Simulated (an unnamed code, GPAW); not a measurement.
**ZnBr2 (model structure) sheet: optical absorption**

A sheet has no bulk dielectric constant, so the results for ZnBr2 (model structure) are given per area. The cell was made here by substitution or stacking, whether or not such a phase is known. The cell is first relaxed with the unnamed code.

Calculated with GPAW 26.7.0; DFT, PBE, plane-wave PAW (GPAW data sets), scalar-relativistic, RPA, optical limit.

### 1. The structure

The cell holds 3 atoms: 2 Br and 1 Zn. Cell: a = 3.718 Å, b = 3.718 Å, c = 29.575 Å, α = 90.0°, β = 90.0°, γ = 60.0°. All Mn replaced by Zn in a single layer of MnBr2. Vacuum lies along c. The height across the vacuum is the one that the program set for its solve, not the one typed.

### 2. Relaxation

The structure was built or cut out here, so it is relaxed before any spectrum is computed.

This step: DFT, PBE, plane-wave PAW, default files, scalar-relativistic, relaxation (unnamed code).

File input.yaml:

```yaml
crystal:
  lattice:
    - [3.7180892369, 5.8e-09, 0.0]
    - [1.8590446134, 3.2199597356, 0.0]
    - [0.0, 0.0, 19.00877751]
  atoms:
    - { symbol: Br, position: [0.6666666667, 0.6666666667, 0.42405312] }
    - { symbol: Br, position: [0.3333333333, 0.3333333333, 0.57594688] }
    - { symbol: Zn, position: [0.0, 0.0, 0.5] }
  periodic: [true, true, false]
kpoints:
  mp_grid: { grid: [7, 7, 1] }
scf:
  occupations: { method: fermi_dirac, width: 0.05 }
hamiltonian:
  xc: pbe
output:
  forces: true
  stress: true
relax:
  f_tol: 0.02
  max_steps: 50
  cell: {}
```

On the command line:

```sh
dft run input.yaml --threads 1 --pin off --max-ram 4096MiB --backend cpu --events-out ev --progress --plain --runs-dir out
```

Numbers of over 12 decimals in the logs are rounded to 6 here.

The program printed:

```text
Warning: crystal.periodic: the lattice vector that does not repeat stood 0.000° off the slab's normal, 19.009 Å along it as the deck builds it. The run solves the slab on a vector along the normal, 29.575 Å long, with every atom where it was (on the deck's vector they left 16.12 Å outside them, and the widest stretch free of ions among them is 1.44 Å). A fractional position that the run reports is one of the run's ce [...]
crystal.periodic: the lattice vector that does not repeat stood 0.000° off the slab's normal, 19.009 Å along it as the deck builds it. The run solves the slab on a vector along the normal, 29.575 Å long, with every atom where it was (on the deck's vector they left 16.12 Å outside them, and the widest stretch free of ions among them is 1.44 Å). A fractional position that the run reports is one of the run's cell, which [...]
Engine: dft, aarch64-unknown-linux-gnu
Pseudopotentials: kind: paw
Pseudopotential: Br, paw, valence charge 7, recommended cutoff 420 eV (normal), Br.paw
Pseudopotential: Zn, paw, valence charge 12, recommended cutoff 420 eV (normal), Zn.paw
Functional definition: PBE
  parameter kappa = 0.804
  parameter beta = 0.066725
  exchange = pbe_x(kappa = kappa, mu = beta*pi^2/3)
  correlation = pbe_c(beta = beta)
Crystal: 3 atoms, lattice volume = 354.070 Å³
Basis set: ecut = 420 eV, 6927 PW (Γ), exchange–correlation on 50×50×400 points (8 copies of the dense FFT grid, shifted against one another)
Bands: 17, of which v1, the nominal top of the filled ones, is band 13 counted from 1 (12 counted from 0)
Symmetry: 12 space group operations
Space group: P-3m1 (ITA 164), of the structure as read, at distance tolerance 7.1e-5 Å
k-points: 8 of 49
Non-local potential: Br, projectors of the file, l = 0: 2, l = 1: 2, l = 2: 2
Non-local potential: Zn, projectors of the file, l = 0: 2, l = 1: 2, l = 2: 3, l = 3: 1
PAW form: soft (Blöchl's): semilocal exchange-correlation on the pseudo side does not see the compensation charge
PAW one-centre angular grid: Br, 110 points (default); XC on 64 Gauss nodes
PAW one-centre angular grid: Zn, 590 points (default); XC on 64 Gauss nodes
Initial density: superposition of atomic densities (neutral atoms: chi_scale 0, normalization atom), corrected by the library's trained network
Initial wavefunctions: pseudopotential atomic-orbital guess
Functional: x = pbe(κ = 0.804, μ = 0.219515), c = pbe(β = 0.066725)
SCF iter   1: F=—  HF=-8887.793438 eV  |F-HF|=—  |Δ(HF+E_count)|=         —  Δρ=5.54e-4  dr2=1.63e-3  ethr=1.77e-3  ⟨swp⟩=15.6  Hψ=1388  notcnv=0
preconditioner: auto → none  [insulator: Δε(μ)=3.706 eV  Ē_g=11.674 eV  σ=0.050 eV  W_gap=1.00  n_scr=16 (ndim 8)  ℏωp=10.1 eV  f_vac=0.770  D(μ)=0.00/eV (n_scr^D=0)  ε∞_Penn≈1.7]
SCF iter   2: F=—  HF=-8887.796557 eV  |F-HF|=—  |Δ(HF+E_count)|=   3.12e-3  Δρ=4.05e-4  dr2=1.87e-3  ethr=6.29e-6  ⟨swp⟩=3.5  Hψ=475  notcnv=0
SCF iter   3: F=—  HF=-8887.796210 eV  |F-HF|=—  |Δ(HF+E_count)|=   3.46e-4  Δρ=1.80e-4  dr2=8.68e-5  ethr=6.29e-6  ⟨swp⟩=2.5  Hψ=217  notcnv=0
SCF iter   4: F=—  HF=-8887.796466 eV  |F-HF|=—  |Δ(HF+E_count)|=   2.56e-4  Δρ=7.17e-5  dr2=5.45e-5  ethr=3.34e-7  ⟨swp⟩=3.4  Hψ=365  notcnv=0
SCF iter   5: F=—  HF=-8887.796453 eV  |F-HF|=—  |Δ(HF+E_count)|=   1.38e-5  Δρ=3.23e-5  dr2=5.05e-6  ethr=2.09e-7  ⟨swp⟩=2.9  Hψ=250  notcnv=0
SCF iter   6: F=—  HF=-8887.796452 eV  |F-HF|=—  |Δ(HF+E_count)|=   9.28e-7  Δρ=7.75e-6  dr2=5.32e-7  ethr=1.94e-8  ⟨swp⟩=3.1  Hψ=301  notcnv=0
SCF iter   7: F=-8887.796452 eV  HF=-8887.796452 eV  |F-HF|=5.71e-8  |Δ(HF+E_count)|=   1.66e-7  Δρ=3.42e-6  dr2=9.02e-8  ethr=3.85e-10  ⟨swp⟩=4.9  Hψ=770  notcnv=0
SCF 1 converged in 7 iterations: F = -8887.796452 eV  dr2 = 9.02e-8
  greatest PAW one-centre occupation: 0.990 electrons in one spin orbital (limit 2), on the Zn atom at site 2 (counted from 0), in its partial waves of l = 2
relax step   1: F+E_penalty+E_count = -8887.79645192 eV  Δ(F+E_penalty+E_count) = +0.000e0 eV  max|allowed force component| = 5.005e-1 eV/Å  Δτ_max = 0.0000 Å  P = +2.147 N/m  Ω = 354.070 Å³  fix = [c, alpha, beta]  reactions: c +0.000 N/m  (7 SCF iters, dr2 threshold 1.00e-7 eV, accepted)
Crystal: 3 atoms, lattice volume = 358.962 Å³
Basis set: ecut = 420 eV, 7047 PW (Γ), exchange–correlation on 50×50×400 points (8 copies of the dense FFT grid, shifted against one another)
Initial density: handed on by an earlier stage of this run
Initial wavefunctions: those handed on with the density
iter 1 solved again at ethr=5.24e-5 eV; its pass at ethr=3.10e-3 eV (dr2=1.36e-2 eV) is discarded
SCF iter   1: F=—  HF=-8887.834857 eV  |F-HF|=—  |Δ(HF+E_count)|=         —  Δρ=1.44e-3  dr2=1.20e-2  ethr=5.24e-5  ⟨swp⟩=2.5  Hψ=1154  notcnv=0
preconditioner: auto → none  [insulator: Δε(μ)=3.478 eV  Ē_g=11.397 eV  σ=0.050 eV  W_gap=1.00  n_scr=16 (ndim 8)  ℏωp=10.0 eV  f_vac=0.763  D(μ)=0.00/eV (n_scr^D=0)  ε∞_Penn≈1.8]
SCF iter   2: F=—  HF=-8887.832643 eV  |F-HF|=—  |Δ(HF+E_count)|=   2.21e-3  Δρ=7.11e-4  dr2=3.57e-3  ethr=4.62e-5  ⟨swp⟩=2.5  Hψ=229  notcnv=0
SCF iter   3: F=—  HF=-8887.831904 eV  |F-HF|=—  |Δ(HF+E_count)|=   7.40e-4  Δρ=3.68e-4  dr2=5.17e-4  ethr=1.37e-5  ⟨swp⟩=2.1  Hψ=212  notcnv=0
SCF iter   4: F=—  HF=-8887.831878 eV  |F-HF|=—  |Δ(HF+E_count)|=   2.60e-5  Δρ=1.33e-4  dr2=5.87e-5  ethr=1.99e-6  ⟨swp⟩=2.6  Hψ=218  notcnv=0
SCF iter   5: F=—  HF=-8887.831862 eV  |F-HF|=—  |Δ(HF+E_count)|=   1.54e-5  Δρ=3.35e-5  dr2=3.59e-6  ethr=2.26e-7  ⟨swp⟩=2.4  Hψ=211  notcnv=0
SCF iter   6: F=-8887.831862 eV  HF=-8887.831862 eV  |F-HF|=4.73e-8  |Δ(HF+E_count)|=   4.17e-7  Δρ=4.13e-6  dr2=7.11e-8  ethr=1.15e-9  ⟨swp⟩=5.8  Hψ=868  notcnv=0
SCF 2 converged in 6 iterations: F = -8887.831862 eV  dr2 = 7.11e-8
  greatest PAW one-centre occupation: 0.989 electrons in one spin orbital (limit 2), on the Zn atom at site 2 (counted from 0), in its partial waves of l = 2
relax step   2: F+E_penalty+E_count = -8887.83186200 eV  Δ(F+E_penalty+E_count) = -3.541e-2 eV  max|allowed force component| = 2.263e-1 eV/Å  Δτ_max = 0.0945 Å  P = +0.387 N/m  Ω = 358.962 Å³  energy of the carried Pulay correction = -2.996e-4 eV  fix = [c, alpha, beta]  reactions: c +0.000 N/m  (6 SCF iters, dr2 threshold 3.00e-7 eV, accepted)
Crystal: 3 atoms, lattice volume = 364.745 Å³
Basis set: ecut = 420 eV, 7155 PW (Γ), exchange–correlation on 50×50×400 points (8 copies of the dense FFT grid, shifted against one another)
iter 1 solved again at ethr=7.47e-6 eV; its pass at ethr=3.10e-3 eV (dr2=1.94e-3 eV) is discarded
SCF iter   1: F=—  HF=-8887.846880 eV  |F-HF|=—  |Δ(HF+E_count)|=         —  Δρ=6.76e-4  dr2=2.21e-3  ethr=7.47e-6  ⟨swp⟩=3.9  Hψ=1205  notcnv=0
preconditioner: auto → none  [insulator: Δε(μ)=3.517 eV  Ē_g=11.460 eV  σ=0.050 eV  W_gap=1.00  n_scr=16 (ndim 8)  ℏωp=9.9 eV  f_vac=0.767  D(μ)=0.00/eV (n_scr^D=0)  ε∞_Penn≈1.7]
SCF iter   2: F=—  HF=-8887.846357 eV  |F-HF|=—  |Δ(HF+E_count)|=   5.23e-4  Δρ=2.91e-4  dr2=4.89e-4  ethr=7.47e-6  ⟨swp⟩=2.0  Hψ=186  notcnv=0
SCF iter   3: F=—  HF=-8887.846272 eV  |F-HF|=—  |Δ(HF+E_count)|=   8.54e-5  Δρ=1.49e-4  dr2=1.47e-4  ethr=1.88e-6  ⟨swp⟩=3.8  Hψ=282  notcnv=0
SCF iter   4: F=—  HF=-8887.846221 eV  |F-HF|=—  |Δ(HF+E_count)|=   5.09e-5  Δρ=5.61e-5  dr2=6.45e-6  ethr=5.67e-7  ⟨swp⟩=2.0  Hψ=224  notcnv=0
SCF iter   5: F=—  HF=-8887.846219 eV  |F-HF|=—  |Δ(HF+E_count)|=   1.83e-6  Δρ=2.41e-5  dr2=1.05e-6  ethr=2.48e-8  ⟨swp⟩=3.0  Hψ=272  notcnv=0
SCF iter   6: F=-8887.846219 eV  HF=-8887.846219 eV  |F-HF|=1.01e-8  |Δ(HF+E_count)|=   6.94e-8  Δρ=4.43e-6  dr2=3.89e-8  ethr=1.15e-9  ⟨swp⟩=6.6  Hψ=680  notcnv=0
SCF 3 converged in 6 iterations: F = -8887.846219 eV  dr2 = 3.89e-8
relax step   3: F+E_penalty+E_count = -8887.84621887 eV  Δ(F+E_penalty+E_count) = -1.436e-2 eV  max|allowed force component| = 3.092e-2 eV/Å  Δτ_max = 0.0413 Å  P = +0.286 N/m  Ω = 364.745 Å³  energy of the carried Pulay correction = -6.486e-4 eV  fix = [c, alpha, beta]  reactions: c +0.000 N/m  (6 SCF iters, dr2 threshold 3.00e-7 eV, accepted)
[...]
relax step   4: F+E_penalty+E_count = -8887.84776921 eV  Δ(F+E_penalty+E_count) = -1.550e-3 eV  max|allowed force component| = 1.003e-2 eV/Å  Δτ_max = 0.0135 Å  P = +0.084 N/m  Ω = 368.600 Å³  energy of the carried Pulay correction = -8.782e-4 eV  fix = [c, alpha, beta]  reactions: c +0.000 N/m  (5 SCF iters, dr2 threshold 1.23e-7 eV, accepted)
[...]
relax step   5: F+E_penalty+E_count = -8887.84780107 eV  Δ(F+E_penalty+E_count) = -3.186e-5 eV  max|allowed force component| = 6.427e-4 eV/Å  Δτ_max = 0.0000 Å  P = +0.007 N/m  Ω = 369.459 Å³  energy of the carried Pulay correction = -9.289e-4 eV  fix = [c, alpha, beta]  reactions: c +0.000 N/m  (5 SCF iters, dr2 threshold 1.06e-8 eV, accepted)
Basis set: ecut = 420 eV, 7263 PW (Γ), exchange–correlation on 54×54×400 points (8 copies of the dense FFT grid, shifted against one another)
Initial wavefunctions: pseudopotential atomic-orbital guess (no wavefunctions were taken with the density)
iter 1 solved again at ethr=3.63e-6 eV; its pass at ethr=3.10e-3 eV (dr2=9.44e-4 eV) is discarded
SCF iter   1: F=—  HF=-8887.844914 eV  |F-HF|=—  |Δ(HF+E_count)|=         —  Δρ=1.42e-4  dr2=2.01e-6  ethr=3.63e-6  ⟨swp⟩=4.5  Hψ=1808  notcnv=0
eigensolver tolerance schedule: the retry pair's looser diagonalisation over-reported the residual by 469.79 of it (diagonalisation noise at 1.23 of the residual, at the tolerance the schedule requests for it); recorded, not acted on — ethr = c·dr2/N_el stays at c = 1.0e-1
preconditioner: auto → none  [insulator: Δε(μ)=3.512 eV  Ē_g=11.436 eV  σ=0.050 eV  W_gap=1.00  n_scr=16 (ndim 8)  ℏωp=9.9 eV  f_vac=0.767  D(μ)=0.00/eV (n_scr^D=0)  ε∞_Penn≈1.7]
SCF iter   2: F=—  HF=-8887.847365 eV  |F-HF|=—  |Δ(HF+E_count)|=   2.45e-3  Δρ=7.67e-5  dr2=2.13e-6  ethr=7.71e-9  ⟨swp⟩=4.1  Hψ=411  notcnv=0
SCF iter   3: F=—  HF=-8887.848320 eV  |F-HF|=—  |Δ(HF+E_count)|=   9.55e-4  Δρ=2.85e-5  dr2=3.47e-7  ethr=7.71e-9  ⟨swp⟩=2.1  Hψ=237  notcnv=0
SCF iter   4: F=—  HF=-8887.848603 eV  |F-HF|=—  |Δ(HF+E_count)|=   2.83e-4  Δρ=4.22e-6  dr2=5.15e-8  ethr=1.34e-9  ⟨swp⟩=2.9  Hψ=294  notcnv=0
SCF iter   5: F=—  HF=-8887.848613 eV  |F-HF|=—  |Δ(HF+E_count)|=   9.68e-6  Δρ=1.92e-6  dr2=1.64e-9  ethr=1.98e-10  ⟨swp⟩=3.1  Hψ=254  notcnv=0
SCF iter   6: F=—  HF=-8887.848618 eV  |F-HF|=—  |Δ(HF+E_count)|=   4.92e-6  Δρ=5.02e-7  dr2=1.33e-10  ethr=6.29e-12  ⟨swp⟩=2.6  Hψ=249  notcnv=0
SCF iter   7: F=-8887.848619 eV  HF=-8887.848619 eV  |F-HF|=7.88e-8  |Δ(HF+E_count)|=   7.74e-7  Δρ=9.97e-8  dr2=8.75e-12  ethr=1.00e-12  ⟨swp⟩=7.2  Hψ=1048  notcnv=0
SCF 6 converged in 7 iterations: F = -8887.848619 eV  dr2 = 8.75e-12
relax step   6: F+E_penalty+E_count = -8887.84861863 eV  Δ(F+E_penalty+E_count) = -8.176e-4 eV  max|allowed force component| = 1.031e-3 eV/Å  Δτ_max = 0.0000 Å  P = +0.000 N/m  Ω = 369.459 Å³  fix = [c, alpha, beta]  reactions: c +0.000 N/m  stress off target by 4.23e-4 N/m on what of the cell is left free  SCF on the basis re-selected at this cell (its energy is not comparable with the rows above)  (7 SCF iters)
basis re-selected at this cell: Δ(F+E_penalty+E_count) = -8.176e-4 eV, ΔP = -0.006 N/m vs the last step (what re-selecting the basis moved, of the pressure what is left beyond the Pulay correction that the steps carried, after the strain that the cell walked since its last selection, with what the two solves' SCF thresholds leave and, on support functions, any second-order correction that the steps lacked; it is no measure of the basis error at this ecutwfc). The dense FFT grid was sized anew with the basis: this SCF ran on 27×27×200 points, the steps before it on 25×25×200, so part of this shift can come from that change (see relax.cell in the input reference). [rest of the remark cut]
SCF converged after 7 iterations
Free energy (F): -8887.848619 eV
Harris-Foulkes:  -8887.848619 eV  (|F-HF|=7.88e-8)
Internal energy: -8887.848619 eV  (E = F + TS)
E sigma→0 (E₀):  -8887.848619 eV
Fermi energy:    -5.295621 eV
--- Per-component energies (eV) ---
  E_band       = -310.096691
  E_kinetic    = 396.107687
  E_local      = -31739.134785  (includes V_loc(G=0)·N_el)
  E_nonlocal   = 759.257060
  E_hartree    = 15479.068457
  E_xc         = -663.772947
  E_vxc        = -256.073964  (∫ρ·V_xc dr)
  E_paw        = -6326.061643  (= ΣΔE_a)
  E_vpaw       = -428.389265  (= ΣTr[D̂ρ^β])
  E_aug_tail   = -0.000355  (compensation charges beyond the density's cutoff)
  E_ewald      = 13206.687907
  E_smearing   = -0.000000  (= −TS)
  E_closure    = 0.000000  (closes the sum)
  Σ components = -8887.848619   (vs F -8887.848619, Δ=0.00e0)
--- Forces (eV/Å), atoms counted from 1 ---
  atom   1  Br     0.00000000    -0.00000000     0.00103121
  atom   2  Br    -0.00000000     0.00000000    -0.00103121
  atom   3  Zn     0.00000000     0.00000000     0.00000000
  max |Σ_I F_I| component: 4.63e-17 eV/Å
--- 2D stress c σ (N/m, compression-positive) ---
        0.000423       0.000000       0.000000
        0.000000       0.000423      -0.000000
        0.000000      -0.000000       0.000000
  P = ½ c Tr σ = 0.0004 N/m
--- Relaxed structure (5 steps of the walk, 5 accepted, 1 SCFs on fresh bases) ---
  F+E_penalty+E_count = -8887.84861863 eV   max|allowed force component| = 1.031e-3 eV/Å   (the final SCF, on the basis selected at the relaxed cell)
  cell:  # Å, volume = 369.4587 Å³
    - [3.798026, 5.94065173572586e-9, 0]
    - [1.899013, 3.289187, 0]
    - [0, 0, 29.574629]
  atoms:
    - { symbol: Br, position: [0.666667, 0.666667, 0.271209] }
    - { symbol: Br, position: [0.333333, 0.333333, 0.371530] }
    - { symbol: Zn, position: [0, 0, 0.321370] }
```

The job ended after 22 s (1 thread of Arm Neoverse V1, shared host; peak memory 0.48 GiB).

With the open boundary the program solves in a cell lengthened to 29.6 Å along the normal; volumes below are of that cell.

Step by step:

```csv
step,energy less that of the first step (eV),largest force component (eV/Å),volume (Å³)
1,0.0000,0.5005,354.07
2,-0.0354,0.2263,358.96
3,-0.0498,0.0309,364.75
4,-0.0513,0.0100,368.60
5,-0.0513,0.0006,369.46
6*,-0.0522,0.0010,369.46
```

Relaxation steps marked * repeat the geometry before them on a plane-wave basis chosen anew for their cell, so energy and pressure can jump there.

Forces are held to the 12 operations that the run works with; a distortion that breaks them can't arise in this run.

```csv
cell as run,before,after,change
a (Å),3.718,3.798,+2.1 %
b (Å),3.718,3.798,+2.1 %
```

The atoms that moved most (Å, along periodic axes as changes of fractional coordinates times the final cell, across vacuum about the mean position):

```csv
atom,dx,dy,dz,length
Br2,0.000,0.000,0.040,0.040
Br1,0.000,0.000,-0.040,0.040
```

Final coordinates:

```
Br Zn
1.0
     3.79803    0.00000    0.00000
     1.89901    3.28919    0.00000
     0.00000    0.00000   29.57463
Br Zn
2 1
Direct
  0.66667 0.66667 0.27121
  0.33333 0.33333 0.37153
  0.00000 0.00000 0.32137
```

The relaxation ends with a largest force component of 0.0010 eV/Å.

(Part 1 of 2 ends here.)

[Machine, clock and banner lines and Python warnings are left out of the logs.]

[Logs are printed without paths, hosts, clocks, repeated set-up lines and the standing remarks that a program may print on its own settings, such as how far it seeks lower states.]

[Hosts, paths, dates, database ids (printed as entryN), source tags and the programs' standing remarks are cut or masked in the printed files.]
